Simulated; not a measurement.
# H_i (antibonding, by N) (−1) in a 72-atom cell of GaN (P6_3mc), part 2 of 2

One charge state (−1) of a hydrogen interstitial in GaN (P6_3mc), run in a cell of 72 host atoms with 1 H put in.

Plane-wave PAW DFT, r2SCAN; relaxation and single points of a defect supercell at fixed charge in a uniform background.

So far: The starting structure; Relaxing the atoms, r2SCAN.

## (3) Single point on the relaxed structure

Level of this step: plane-wave PAW DFT, r2SCAN; single point of a charged defect supercell on the structure relaxed with r2SCAN; PAW set soft_1.

The relaxed structure is kept and the sampling changed to a 2×2×2 shifted mesh. This run also reports how far each state near the gap is spread.

The sampling is now a 2×2×2 shifted mesh.

qm1.point/input.yaml reads:

```yaml
crystal:
  checkpoint: "../qm1.relax.run"
  host: checkpoint
total_charge: -1
basis:
  ecutwfc: 500
  xc_grid: 2
hamiltonian:
  xc: r2scan
  pseudopotentials: { kind: paw, paw: { folder: soft_1 } }
kpoints:
  mp_grid: { grid: [2, 2, 2], shift: [0.5, 0.5, 0.5] }
scf:
  occupations: { method: fermi_dirac, width: 0.01 }
  max_iter: 80
output:
  forces: true
  eigenvalues: true
  charged_corrections:
    epsilon: [5.83, 5.83, 6.02]
    static_epsilon: [10.1, 10.1, 11.19]
    defect_position: [0.614274, 0.561881, 0.405413]
  eigenstates: { localisation: true }
  populations: true
  band_densities: [{ bands: [v1, v1] }, { bands: [c1, c1] }]
  write_density: true
  write_potential: true
  volumetric_format: npy
  elf: true
checkpoint:
  read: "../qm1.relax.run"
  write: "../qm1.point.run"
  compress: false
  write_wavefunctions: false
  write_every: 100000
```

Started as:

```bash
$ dft run input.yaml --threads 4 --pin off --max-ram 15073MiB --backend cpu --events-out ev --progress --plain --runs-dir out
```

Numbers of over 12 decimals in the logs are rounded to 6 here.

Log:

```text
[...]
crystal.checkpoint: the structure is that of <dir>, a `relax` run, at its step 15: its result, under r2scan at a charge of -1 e; 73 atoms read, 0 with a starting moment; crystal.structure_sha256 for this input is
[...]
Crystal: 73 atoms, lattice volume = 818.845 Å³
Basis set: ecut = 500 eV, 20899 PW (Γ), exchange–correlation on 144×144×160 points (8 copies of the dense FFT grid, shifted against one another)
Bands: 398, of which v1, the nominal top of the filled ones, is band 325 counted from 1 (324 counted from 0)
Symmetry: 1 space group operations
[...]
k-points: 4 of 8 (time reversal used)
[...]
Stability of the state it starts from, as read at its close in the unpolarized treatment: not read negative (Ritz values of 1 − χ₀K, real part plus size of imaginary part, from 1.1 to 1.9, by its mixing steps under no symmetry)
[...]
SCF iter   8: F=-150350.379305 eV  HF=-150350.379305 eV  |F-HF|=7.28e-10  |Δ(HF+E_count)|=   3.41e-9  Δρ=1.35e-6  dr2=9.78e-9  dr2_τ=5.69e-10  ethr=1.54e-11  ⟨swp⟩=8.2  Hψ=8985  notcnv=0
SCF 1 converged in 8 iterations: F = -150350.379305 eV  dr2 = 9.78e-9
[...]
SCF converged after 8 iterations
Free energy (F): -150350.379305 eV
[...]
Internal energy: -150350.379305 eV  (E = F + TS)
E sigma→0 (E₀):  -150350.379305 eV
Fermi energy:    12.300613 eV
[...]
--- Forces (eV/Å), atoms counted from 1 ---
  atom   1  Ga    -0.00743220     0.00727811    -0.05934959
  atom   2  Ga    -0.04707288     0.01573568     0.02365939
  [... 23 atoms left out ...]
  atom  26  Ga    -0.03258320    -0.22968346     0.02040457
  [... 6 atoms left out ...]
  atom  33  Ga    -0.01033392     0.02608593    -0.03183360
  atom  34  Ga    -0.04203420     0.08490035    -0.00277524
  atom  35  N     -0.06916063    -0.17997955     0.04010891
  atom  36  N     -0.01606992     0.00339130    -0.02587411
  [... 6 atoms left out ...]
  atom  43  N     -0.01060876     0.01397671     0.01763924
  [... 14 atoms left out ...]
  atom  58  Ga     0.13041669     0.15706146     0.00909989
  [... 1 atom left out ...]
  atom  60  N     -0.00763798    -0.01500885    -0.02123343
  [... 6 atoms left out ...]
  atom  67  N     -0.04406459     0.01587075    -0.06283829
  [... 5 atoms left out ...]
  atom  73  H      0.04803825     0.03736668     0.02489284
  max |Σ_I F_I| component: 2.49e-3 eV/Å
[...]
F Makov-Payne    = n/a  (the rows are of the electrons' constant alone; dft place-levels tells what screens the charge)
[...]
--- Band table (eV) ---
[...]
[... further k-points left out ...]
--- Löwdin populations: 73 sites ---
  site symbol       q [e]
     0     Ga     12.1574
     1     Ga     12.1606
  [... 23 atoms left out ...]
    25     Ga     12.6327
  [... 6 atoms left out ...]
    32     Ga     12.1447
    33     Ga     12.1981
    34      N      5.7514
    35      N      5.8309
  [... 6 atoms left out ...]
    42      N      5.8314
  [... 14 atoms left out ...]
    57     Ga     12.2143
  [... 1 atom left out ...]
    59      N      5.8306
  [... 6 atoms left out ...]
    66      N      5.8303
  [... 5 atoms left out ...]
    72      H      0.7740
  spilling = 0.001778 (of n_electrons = 650.000000)
--- Band densities, each state counted as filled ---
  window                                       electrons  max residual (eV)  cut levels
  bands: [v1, v1]                               2.000000             2.6e-9           0
  bands: [c1, c1]                               2.000000             9.2e-5           0
```

Elapsed: 2.7 min, on 4 threads of Arm Neoverse V2, shared host; peak memory 7.2 GiB; 11 min of CPU time.

Under r2SCAN at a 2×2×2 shifted mesh the largest force component on this structure is 0.23 eV/Å, so it isn't at rest in these settings.

From eigenstates.tsv, first k-point; energies on the run's zero. The participation number counts the atoms that a state is spread over, of 73; bands count from 0.

```csv
spin,band,energy (eV),occupation,participation,largest share on,share
both,319,8.885,2.00,44.6,N43,0.04
both,320,8.955,2.00,35.4,N67,0.09
both,321,8.989,2.00,38.0,N60,0.06
both,322,9.149,2.00,43.7,N67,0.06
both,323,9.251,2.00,35.2,N43,0.08
both,324,11.716,2.00,6.9,Ga26,0.34
both,325,13.392,0.00,68.6,N71,0.02
both,326,13.939,0.00,46.3,Ga26,0.06
both,327,14.208,0.00,65.8,N28,0.03
both,328,14.333,0.00,62.5,Ga5,0.03
both,329,14.471,0.00,67.6,Ga13,0.02
```

Under r2SCAN at the first k-point of a 2×2×2 shifted mesh, the highest filled state is spread over 7 of 73 atoms, and the lowest empty one, 1.68 eV above it, is spread over 69 of 73 atoms.

Valence electrons by atom (Löwdin), nearest atoms first, with the excess over far atoms of the same element, which can also hold differences between inequivalent host sites (the log counts sites from 0):

```csv
atom,distance from the centre (Å),electrons,excess
N35,0.19,5.751,-0.076
H73,0.90,0.774,-
Ga58,1.86,12.214,0.055
Ga34,1.89,12.198,0.039
Ga33,2.03,12.145,-0.014
N67,2.48,5.830,0.003
N43,2.49,5.831,0.004
N60,2.84,5.831,0.003
```

Smooth density of the highest filled band in the ac plane at fractional y = 0.562, through the centre, with atoms of Ga and N within 0.45 Å of it.

Ten even steps from '0' (-0.01 × 1e-2 Å⁻³) to '9' (8.47 × 1e-2 Å⁻³), each cell a mean:
```
000000000000000000000000000
000000000000000000000000000
000000000000000000000000000
000000000000000000000000000
000000000000000000000000000
000000000000000000000000000
000000000001100000000110000
000000000000320000014300000
000000000001210000002310000
000000000000000000000000000
000000000000000000000000000
000000000001200000001300000
000000000000100244100100000
000000000000001599400000000
000000000000000101200000000
000000000000000000000000000
000000000000000000000000000
000000000000000000000000000
000000000000000000000000000
000000000000000000000000000
000000000000000000000000000
000000000000000000000000000
000000000000000000000000000
000000000000000000000000000
```
Columns run along a (9.5 Å), rows up along c (10.4 Å). Atoms in or near the plane, at fractional coordinates: Ga at (0.11, 0.50), N at (0.11, 0.19), Ga at (0.11, 0.00), N at (0.11, 0.69), Ga at (0.44, 0.50), N at (0.60, 0.40), N at (0.44, 0.18), Ga at (0.44, 0.00), N at (0.44, 0.69), Ga at (0.77, 0.50), N at (0.78, 0.18), Ga at (0.78, 0.00), N at (0.78, 0.69).

Smooth density of the lowest empty band in the ac plane at fractional y = 0.562, through the centre, with atoms of Ga and N within 0.45 Å of it.

Ten even steps from '_' (-1.11 × 1e-2 Å⁻³) to '@' (3.41 × 1e-2 Å⁻³), each cell a mean:
```
::::::..::::::::::::::::..::::::::::::::::..::::::::::
::::------::::::::::::------::::::::::::------::::::::
::::::--::::::::::::::----::::::::::::::------::::::::
::::::::::::::::::::::::::::::::::::::::::::::::::::::
--::::::::::------::::::::::::------::::::::::::------
::::----::::::----::::------::::----::::------::::----
::--**%%++::::::::::--%%@@++::::::::::--**@@##--::::::
::--##@@**--::::::::==####==::::::::::--++@@##--::::::
::::==++--::::::::::::----::::::::::::::--====::::::::
::::::::::::::::::::::::::::::::::::::::::::::::::::::
----::::------::------::::::::::::::------::------::::
::--..__::--::::::----::..::::::::::::--::..::--::::::
::::::::::::::::::::::::::::::::----::::::::::::::::::
::::::::::::::::::::::::::::::--==**==::::::::::::::::
::::::::::::::::::::::::::::::--==**==::::::::::::::::
::::::::::::::::::::::::::::::------::::::::::::::::::
--::::::::::--------::::::::::::::::::::::::::::------
::::----::::::----::::::::::::::::::::::::::::::------
::--**%%++::::::::::--++++--::::::::::::==++++--::::::
::--##@@**--::::::::==%%%%++::::::::::--++@@%%--::::::
::::==++--::::::::::--++++--::::::::::::==**++--::::::
::::::::::::::::::::::::::::::::----::::::::::::::::::
------::------::::::::::::::--::::::----::::::::::::::
::--..__::--::::::::--::..::--::::::::--::__::--::::::
```
Columns run along a (9.5 Å), rows up along c (10.4 Å). Atoms in or near the plane, at fractional coordinates: Ga at (0.11, 0.50), N at (0.11, 0.19), Ga at (0.11, 0.00), N at (0.11, 0.69), Ga at (0.44, 0.50), N at (0.60, 0.40), N at (0.44, 0.18), Ga at (0.44, 0.00), N at (0.44, 0.69), Ga at (0.77, 0.50), N at (0.78, 0.18), Ga at (0.78, 0.00), N at (0.78, 0.69).

ELF in the ac plane at fractional y = 0.562, through the centre, with atoms of Ga and N within 0.45 Å of it. It is the smooth field of the valence electrons, not physical close to the nuclei.

Ten even steps from '0' (0.02) to '9' (0.81), each cell a mean:
```
310002466310002476310002466
422122566421122576421122566
311112354311112355311112354
100000122100000122100000122
123332111123332111123332111
378886222378886311478986322
698599422698599512697589422
796279512796279512796279512
589997301589997301589997301
245654100245554100245553100
121112111121112101121112111
210002244210002354210002244
310002476310003899620002466
422122576422127978952122576
311112355311138845962112355
100000122100014788630000122
123332111122211344211221111
378886222368873111247886222
698599422698798311499689422
696279512795289512696169622
589997301699897411589898411
245654100356764100246765200
121112111121122111121122111
210002243210002244210002233
```
Columns run along a (9.5 Å), rows up along c (10.4 Å). Atoms in or near the plane, at fractional coordinates: Ga at (0.11, 0.50), N at (0.11, 0.19), Ga at (0.11, 0.00), N at (0.11, 0.69), Ga at (0.44, 0.50), N at (0.60, 0.40), N at (0.44, 0.18), Ga at (0.44, 0.00), N at (0.44, 0.69), Ga at (0.77, 0.50), N at (0.78, 0.18), Ga at (0.78, 0.00), N at (0.78, 0.69).

From the caveats of place-levels on the r2SCAN run of this state at a 2×2×2 shifted mesh, each cut to its opening words:

- charge −1: a band-filling correction moves a carrier to the host's band edge, which changes its energy by -0.014 eV
- charge −1: its displacements don't fall off away from the defect: farther atoms stand 0.022 Å off the host's places

## (4) What came out

| Quantity | Value |
| --- | --- |
| charge | −1 |
| total moment | none, the run has no spin polarisation |
| energy gained in the first finished relaxation of this state as set up | 3.70 eV, from the start as set up |
| largest displacement from the places given at the start | 0.90 Å |
| neighbours of H73 | N 1.02, N 2.11, N 2.14, Ga 2.19, Ga 2.20, Ga 2.23 Å |
| highest filled state at the first k-point | spread over 7 of 73 atoms |
| lowest empty state at the first k-point | 1.68 eV above it, spread over 69 of 73 atoms |

In words: At charge −1 the cell relaxes by 3.70 eV from its start (a figure that depends in part on that start) in its first finished relaxation; after the last one (r2SCAN) atoms stand up to 0.90 Å from the places given at the start; at the first k-point the highest filled state is spread over 7 of 73 atoms and the lowest empty one lies 1.68 eV above it. place-levels (r2SCAN) holds charge −1 at 0 μB, and puts (0/−1) at 3.11 eV (with band filling) above the valence top, with a gap of 2.35 eV. The energy fell by 3.698 eV from the randomly displaced start; against the sites as typed, H73 ends farthest off, by 0.90 Å, once the mean shift is taken out. H73 ends 0.90 Å from where it was put, so the defect's name tells the start alone. Against a neutral run at the same places, place-levels reads the difference in charge as narrow (1.37 Å where it is widest against the cell, wide from 1.43 Å); the carrier so read can be that of either run. Under r2SCAN at a 2×2×2 shifted mesh, the place-levels run that reads this state adds a band-filling term of -0.01 eV, which it does where it finds carriers beyond a band edge of the host. What this leaves open: r2SCAN makes the gap too small and tends to spread out bound carriers; force components of up to 0.23 eV/Å remain in a run at the final settings.

[Logs are printed without paths, hosts, clocks, repeated set-up lines and the standing remarks that a program may print on its own settings, such as how far it seeks lower states.]

[Hosts, paths, dates, database ids (printed as entryN), source tags and the programs' standing remarks are cut or masked in the printed files.]

[A defect's name tells the site on which it was built; relaxed atoms can leave that site.]

[For some hosts the program warned that the k-mesh of the response run may be too coarse for force constants and the static dielectric constant; such warnings are not shown here.]
